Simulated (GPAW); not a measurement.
SiO2 (Quartz), treated twice.

```xyz
9
Lattice="4.9158 0.0000 0.0000 -2.4579 4.2572 0.0000 0.0000 0.0000 5.4091" Properties=species:S:1:pos:R:3 pbc="T T T"
Si    2.6068    0.0000    1.8030
Si   -1.3034    2.2576    3.6061
Si    1.1545    1.9996    0.0000
O    -0.2994    1.7633    4.7654
O     1.0805    3.1163    1.1594
O    -0.7811    3.6348    2.9624
O     1.6768    0.6224    0.6437
O     2.1585    2.4939    4.2497
O     3.5384    1.1409    2.4467
```

The cell and positions come from the Crystallography Open Database and are kept as given unless a step says otherwise.

The first (GPAW, G0W0 on PBE, PAW, 3×3×4 mesh, 90 bands, screening to 50 eV, Godby-Needs plasmon pole) moved the gap on the mesh from 6.03 eV to 8.80 eV.

Question: What gap does the second give (GPAW, G0W0 on PBE, PAW, 3×3×4 mesh, 90 bands, screening to 50 eV, full frequency, Hilbert transform)?

8.81 eV, that is +0.001 eV from the first. These two treatments agree here; that need not hold for other pole counts or grids.

These stock PAW sets were not made for GW.

In the G0W0 run levels were corrected at 2 k points alone, so a gap called «on the mesh» is the least over those, and an edge elsewhere would be missed.

Measured cost of this study's runs, whether or not they are used above (GPAW, PBE, SiO2, 9 atoms, k-mesh 3×3×4, cutoff 600 eV), all on 4 MPI ranks of Intel Xeon Platinum 8375C at 2.90GHz (Ice Lake), shared host:

| run | bands | screening cutoff | frequencies | wall time |
| --- | --- | --- | --- | --- |
| states at fixed density | 100 | – | – | 29 s |
| G0W0 | 90 | 50 eV | plasmon pole | 57 s |
| G0W0 | 90 | 50 eV | full frequency | 76 s |

Each time is that of one step. Some steps read the files of earlier runs, which need not all be listed here.

[Paths, hosts, dates, memory and timing lines, banners, echoed tables and standing remarks are left out of the program output.]

[Logs are printed without paths, hosts, clocks, repeated set-up lines and the standing remarks that a program may print on its own settings, such as how far it seeks lower states.]

[Runs of the session that timed out or met a known fault of the program may be left out.]

[Hosts, paths, dates, database ids (printed as entryN), source tags and the programs' standing remarks are cut or masked in the printed files.]
